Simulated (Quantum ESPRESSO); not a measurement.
# TlBr (Pm-3m): phonons by level of theory, part 4 of 4

How much do the vibrations of TlBr (Pm-3m) move from one level of theory to another?

Quantum ESPRESSO 7.5; DFT LDA, scalar-relativistic, plane waves, PseudoDojo norm-conserving pseudopotentials.

So far. Step 11 (Modes with the sum rule, PBE, PseudoDojo NC): With PBE and PseudoDojo NC the highest optical mode lies at 19 cm⁻¹, -60.0 % from the first level, in a cell 17.5 % larger. Step 13 (The LO-TO splitting (0 0 1)): The field moves one mode, from 19 to 99 cm⁻¹; the others stay.

### Step 15. Self-consistent run for the response, PBEsol, PseudoDojo NC

Level of this step: DFT PBEsol, scalar-relativistic, plane waves, PseudoDojo norm-conserving pseudopotentials (Quantum ESPRESSO).

scf.in

```
 &control
    calculation='scf',
    prefix='x',
    outdir='./tmp',
    pseudo_dir='./pseudo',
    tprnfor=.true.,
    tstress=.true.,
 /
 &system
    ibrav=0,
    nat=2,
    ntyp=2,
    ecutwfc=62.0,
    occupations='fixed',
    nbnd=12,
 /
 &electrons
    conv_thr=1.0d-12,
    mixing_beta=0.7,
    electron_maxstep=100,
 /
ATOMIC_SPECIES
 Tl    204.3800  Tl.upf
 Br     79.9040  Br.upf
CELL_PARAMETERS angstrom
     3.913914943    0.000000000    0.000000000
     0.000000000    3.913914943    0.000000000
     0.000000000    0.000000000    3.913914943
ATOMIC_POSITIONS crystal
 Tl     0.000000000   0.000000000   0.000000000
 Br     0.500000000   0.500000000   0.500000000
K_POINTS automatic
 6 6 6 0 0 0
```

Run with:

```bash
OMP_NUM_THREADS=1 mpirun -n 4 pw.x -nk 4 -in scf.in > scf.out
```

Log:

```text
[banners, grids, parts of the stress and lines that vanish by symmetry left out]
[banner, memory and clock lines left out]
Program PWSCF v.7.5

[...]
kinetic-energy cutoff     =      62.0000  Ry
     charge density cutoff     =     248.0000  Ry
     scf convergence threshold =      1.0E-12
[...]
Exchange-correlation= PBESOL
                           (   1   4  10   8   0   0   0)
[...]
48 Sym. Ops., with inversion, found
[...]
number of k points=    20
[...]
End of self-consistent calculation
[...]
highest occupied, lowest unoccupied level (ev):     5.9048    7.4990
!    total energy              =    -152.92570147 Ry
[...]
convergence has been achieved in  12 iterations
[...]
atom    1 type  1   force =     0.00000000    0.00000000    0.00000000
     atom    2 type  2   force =     0.00000000    0.00000000    0.00000000
     Total force =     0.000000     Total SCF correction =     0.000000
[...]
total   stress  (Ry/bohr**3)                   (kbar)     P=       -0.06
[...]
XML data file, charge density, pseudopotentials, collected wavefunctions
```

It took 5.5 s on 4 MPI ranks of Intel Xeon at 2.70GHz, shared host.

This step gave:

* pressure: -0.006000 GPa

### Step 16. Linear response at Γ, PBEsol, PseudoDojo NC

It starts from a fresh copy of the ground state of step 15.

ph.in

```
phonons
 &inputph
    prefix='x',
    outdir='./tmp',
    fildyn='g.dyn',
    tr2_ph=1.0d-18,
    epsil=.true.,
 /
0.000000000000 0.000000000000 0.000000000000
```

Run with:

```bash
OMP_NUM_THREADS=1 mpirun -n 4 ph.x -nk 4 -in ph.in > ph.out
```

Log:

```text
[banners, grids, parts of the stress and lines that vanish by symmetry left out]
[banner, memory and clock lines left out]
Program PHONON v.7.5

[...]
Exchange-correlation= PBESOL
                           (   1   4  10   8   0   0   0)
[...]
kinetic-energy cut-off    =      62.0000  Ry
     charge density cut-off    =     248.0000  Ry
     convergence threshold     =      1.0E-18
[...]
Exchange-correlation= PBESOL
                           (   1   4  10   8   0   0   0)
[...]
q = (   0.0000000   0.0000000   0.0000000 )
     49 Sym.Ops. (with q -> -q+G )
     G cutoff =  343.6469  (  26745 G-vectors)     FFT grid: ( 40, 40, 40)
     number of k points=    20
[...]
Mode symmetry, O_h (m-3m)  point group:
[...]
Dielectric constant
[...]
End of electric fields calculation
          Dielectric constant in cartesian axis
          (       6.895035283       0.000000000       0.000000000 )
[...]
Ey  (        0.00000        2.13908        0.00000 )
      Ez  (        0.00000        0.00000        2.13908 )
           atom    2  Br    Mean Z*:       -2.16830
      Ex  (       -2.16830        0.00000        0.00000 )
      Ey  (        0.00000       -2.16830        0.00000 )
      Ez  (        0.00000        0.00000       -2.16830 )
          Effective charges Sum: Mean:       -0.02922
[...]
Effective charges (d Force / dE) in cartesian axis with asr applied:
           atom    1  Tl    Mean Z*:        2.15369
[...]
atom    2  Br    Mean Z*:       -2.15369
[...]
q = (    0.000000000   0.000000000   0.000000000 )
[...]
freq (    1) =      -0.146994 [THz] =      -4.903187 [cm-1]
     freq (    2) =      -0.146994 [THz] =      -4.903187 [cm-1]
     freq (    3) =      -0.146994 [THz] =      -4.903187 [cm-1]
     freq (    4) =       1.177653 [THz] =      39.282275 [cm-1]
     freq (    5) =       1.177653 [THz] =      39.282275 [cm-1]
     freq (    6) =       1.177653 [THz] =      39.282275 [cm-1]
[...]
Mode symmetry, O_h (m-3m)  point group:
     freq (   1-   3) =         -4.9  [cm-1]   --> T_1u G_15  G_4- I
     freq (   4-   6) =         39.3  [cm-1]   --> T_1u G_15  G_4- I
```

The job ended after 87 s (4 MPI ranks; 5.7 min of CPU time).

Numbers from this step:

```
miss of the charge sum rule                                       : 0.02922 e
largest acoustic frequency at the zone centre before the sum rule : -4.9 cm⁻¹
highest optical zone-centre mode (no LO-TO term)                  : 39.28 cm⁻¹
lowest optical zone-centre mode                                   : 39.28 cm⁻¹
mean high-frequency dielectric constant                           : 6.895
largest Born charge in size (third of the trace)                  : 2.168 e
```

Born charge (rows field, columns displacement), before the sum rule (e), principal values of the symmetric part by kind of site:

| atom | atoms with these values | low | middle | high | mean |
| --- | --- | --- | --- | --- | --- |
| Tl1 | 1 | 2.14 | 2.14 | 2.14 | 2.14 |
| Br2 | 1 | -2.17 | -2.17 | -2.17 | -2.17 |

In full for Tl1:

```
2.14 0.00 0.00
0.00 2.14 0.00
0.00 0.00 2.14
```

The acoustic modes at Γ come out as far as 4.9 cm⁻¹ from zero, where they should vanish, a small numerical error; the Born charges miss their sum rule by 0.029 e, which is fair.

### Step 17. Zone-centre analysis, PBEsol, PseudoDojo NC

dynmat.in

```
 &input
    fildyn='g.dyn',
    asr='simple',
    fileig='dynmat.eig',
    lperm=.true.,
 /
```

Run with:

```bash
dynmat.x -in dynmat.in > dynmat.out
```

Log:

```text
[banners, grids, parts of the stress and lines that vanish by symmetry left out]
[banner, memory and clock lines left out]
Program DYNMAT v.7.5

     Reading Dynamical Matrix from file g.dyn
     ...Force constants read
     ...epsilon and Z* read
     A direction for q was not specified:TO-LO splitting will be absent

     Polarizability (A^3 units)
     multiply by 0.337267 for Clausius-Mossotti correction
        28.126176    0.000000    0.000000
         0.000000   28.126176    0.000000
[...]
IR activities are in (D/A)^2/amu units

# mode   [cm-1]    [THz]      IR
    1     -0.00   -0.0000    0.0000
    2     -0.00   -0.0000    0.0000
    3     -0.00   -0.0000    0.0000
    4     39.64    1.1883    1.8629
    5     39.64    1.1883    1.8629
    6     39.64    1.1883    1.8629

Electronic dielectric permittivity tensor (relative, adimensional)
[...]
... with zone-center polar mode contributions
[...]
0.000000   49.070639   -0.000000
         0.000000   -0.000000   49.070639
```

Elapsed: 0.74 s, on 1 thread.

Read from the output:

```
highest optical zone-centre mode (no LO-TO term) : 39.64 cm⁻¹
lowest optical zone-centre mode                  : 39.64 cm⁻¹
mean static dielectric constant                  : 49.07
```

Unit eigenvectors of the mass-weighted matrix after the sum rule; no LO-TO term. Modes at Γ, with each element's share of the kinetic energy:

| mode | frequency (cm⁻¹) | symmetry | Tl % | Br % |
| --- | --- | --- | --- | --- |
| 1 | 0.0 | acoustic | 72 | 28 |
| 2 | 0.0 | acoustic | 72 | 28 |
| 3 | 0.0 | acoustic | 72 | 28 |
| 4 | 39.6 | T1u | 28 | 72 |
| 5 | 39.6 | T1u | 28 | 72 |
| 6 | 39.6 | T1u | 28 | 72 |

With PBEsol and PseudoDojo NC the highest optical mode lies at 40 cm⁻¹, -16.0 % from the first level, in a cell 6.0 % larger.

### Step 18. A frozen mode, PBEsol, PseudoDojo NC

The atoms are moved along one mode, by 0.015 Å at most in any Cartesian component, and the restoring forces give its frequency without the response code: a check of the response kernel of this functional.

frozen.in

```
 &control
    calculation='scf',
    prefix='x',
    outdir='./tmp',
    pseudo_dir='./pseudo',
    tprnfor=.true.,
 /
 &system
    ibrav=0,
    nat=2,
    ntyp=2,
    ecutwfc=62.0,
    occupations='fixed',
    nbnd=12,
 /
 &electrons
    conv_thr=1.0d-11,
    mixing_beta=0.7,
    electron_maxstep=100,
 /
ATOMIC_SPECIES
 Tl    204.3800  Tl.upf
 Br     79.9040  Br.upf
CELL_PARAMETERS angstrom
     3.913914943    0.000000000    0.000000000
     0.000000000    3.913914943    0.000000000
     0.000000000    0.000000000    3.913914943
ATOMIC_POSITIONS crystal
 Tl     0.000000000   0.000000000  -0.001498442
 Br     0.500000000   0.500000000   0.503832480
K_POINTS automatic
 6 6 6 0 0 0
```

Run with:

```bash
OMP_NUM_THREADS=1 mpirun -n 4 pw.x -nk 4 -in frozen.in > frozen.out
```

Log:

```text
[banners, grids, parts of the stress and lines that vanish by symmetry left out]
[banner, memory and clock lines left out]
Program PWSCF v.7.5

[...]
kinetic-energy cutoff     =      62.0000  Ry
     charge density cutoff     =     248.0000  Ry
     scf convergence threshold =      1.0E-11
[...]
Exchange-correlation= PBESOL
                           (   1   4  10   8   0   0   0)
[...]
8 Sym. Ops. (no inversion) found
[...]
number of k points=    40
[...]
End of self-consistent calculation
[...]
highest occupied, lowest unoccupied level (ev):     5.9050    7.4994
!    total energy              =    -152.92569615 Ry
[...]
convergence has been achieved in  10 iterations
[...]
atom    1 type  1   force =     0.00000000    0.00000000    0.00027062
     atom    2 type  2   force =     0.00000000    0.00000000   -0.00027062
     Total force =     0.000383     Total SCF correction =     0.000001

     XML data file, charge density, pseudopotentials, collected wavefunctions
```

The job ended after 11 s (4 MPI ranks).

Numbers from this step:

| Property | Result |
| --- | --- |
| frequency from the forces | 39.7 cm⁻¹ |
| frequency from linear response | 39.6 cm⁻¹ |

The forces give 39.7 cm⁻¹ against 39.6 cm⁻¹ from linear response after the sum rule and 39.3 cm⁻¹ before it.

### Step 19. The LO-TO splitting (0 0 1)

dynmat.in

```
 &input
    fildyn='g.dyn',
    asr='simple',
    fileig='dynmat.eig',
    q(1)=0.0,
    q(2)=0.0,
    q(3)=1.0,
 /
```

Run with:

```bash
dynmat.x -in dynmat.in > dynmat.out
```

Log:

```text
[banner, memory and clock lines left out]
Program DYNMAT v.7.5

     Reading Dynamical Matrix from file g.dyn
     ...Force constants read
     ...epsilon and Z* read

     Polarizability (A^3 units)
     multiply by 0.337267 for Clausius-Mossotti correction
        28.126176    0.000000    0.000000
         0.000000   28.126176    0.000000
         0.000000    0.000000   28.126176

     IR activities are in (D/A)^2/amu units

# mode   [cm-1]    [THz]      IR
    1     -0.00   -0.0000    0.0000
    2     -0.00   -0.0000    0.0000
    3      0.00    0.0000    0.0000
    4     39.64    1.1883    1.8629
    5     39.64    1.1883    1.8629
    6    105.75    3.1702    1.8629
```

Run time: 0.74 s. Hardware: 1 thread.

This step gave:

| Item | Value |
| --- | --- |
| highest mode moved by the LO-TO term | 105.8 cm⁻¹ |

Zone-centre frequencies as printed; negative means imaginary. Modes:

| mode | frequency (cm⁻¹) |
| --- | --- |
| 1 | 0 |
| 2 | 0 |
| 3 | 0 |
| 4 | 39.64 |
| 5 | 39.64 |
| 6 | 105.8 |

The field moves one mode, from 40 to 106 cm⁻¹; the others stay.

### Step 20. All levels side by side

Simple sum rule. Levels:

| functional | potentials | ecutwfc (Ry) | k mesh | volume (Å³/atom) | pressure (GPa) | gap (eV) | optical mode 1 (cm⁻¹) | optical mode 2 (cm⁻¹) | optical mode 3 (cm⁻¹) | mean ε∞ | CPU time (s) |
| --- | --- | --- | --- | --- | --- | --- | --- | --- | --- | --- | --- |
| LDA | PseudoDojo norm-conserving | 62 | 6x6x6 | 28.28 | -0.02 | 1.37 | 47.17 | 47.17 | 47.17 | 7.764 | 344.3 |
| PBE | PseudoDojo norm-conserving | 60 | 6x6x6 | 33.22 | 0 | 1.997 | 18.86 | 18.86 | 18.86 | 5.775 | 381.5 |
| PBEsol | PseudoDojo norm-conserving | 62 | 6x6x6 | 29.98 | -0.01 | 1.594 | 39.64 | 39.64 | 39.64 | 6.895 | 365.4 |

### Step 21. Results

```json
{"space group after relaxation": "Pm-3m", "volume per atom": "28.3 Å³", "gap on the k-mesh": "1.37 eV", "highest optical zone-centre mode (no LO-TO term)": "47.2 cm⁻¹", "highest mode moved by the LO-TO term": "108.4 cm⁻¹", "mean high-frequency dielectric constant": "7.76", "largest Born charge in size (third of the trace)": "2.23 e", "mean static dielectric constant": "41.0", "imaginary optical modes at the zone centre, first level (no q mesh in this session)": "none", "highest listed optical mode, LDA with PseudoDojo NC": "47.17 cm⁻¹", "highest listed optical mode, PBE with PseudoDojo NC": "18.86 cm⁻¹", "highest listed optical mode, PBEsol with PseudoDojo NC": "39.64 cm⁻¹"}
```

Counted from their means, the levels span 16.2 % in volume and 80.4 % in the highest listed mode. Levels with a larger cell give a softer mode. ε∞ runs from 5.775 to 7.764 over the levels. At the LDA level the optical modes of TlBr (Pm-3m) at the zone centre (no LO-TO term) lie at 47 cm⁻¹. Along the directions run, the highest mode that the macroscopic field moves lies at 108 cm⁻¹. Lattice motion raises the mean dielectric constant from 7.764 to 40.98. The Born charge of Br is -2.232 e against a formal charge of -1: displacements drive charge along the bonds, a mark of mixed ionic and covalent bonding and of large LO-TO splittings. The Lyddane-Sachs-Teller relation holds: (ωLO/ωTO)² is 5.28 and ε₀/ε∞ is 5.28. These are harmonic frequencies at zero temperature: anharmonic shifts and linewidths and thermal expansion are left out. Spin-orbit coupling is left out, which can matter for the heavy elements here.

[Host names and launcher messages were left out of these logs when they were recorded.]

[Logs are printed without paths, hosts, clocks, repeated set-up lines and the standing remarks that a program may print on its own settings, such as how far it seeks lower states.]

[Hosts, paths, dates, database ids (printed as entryN), source tags and the programs' standing remarks are cut or masked in the printed files.]
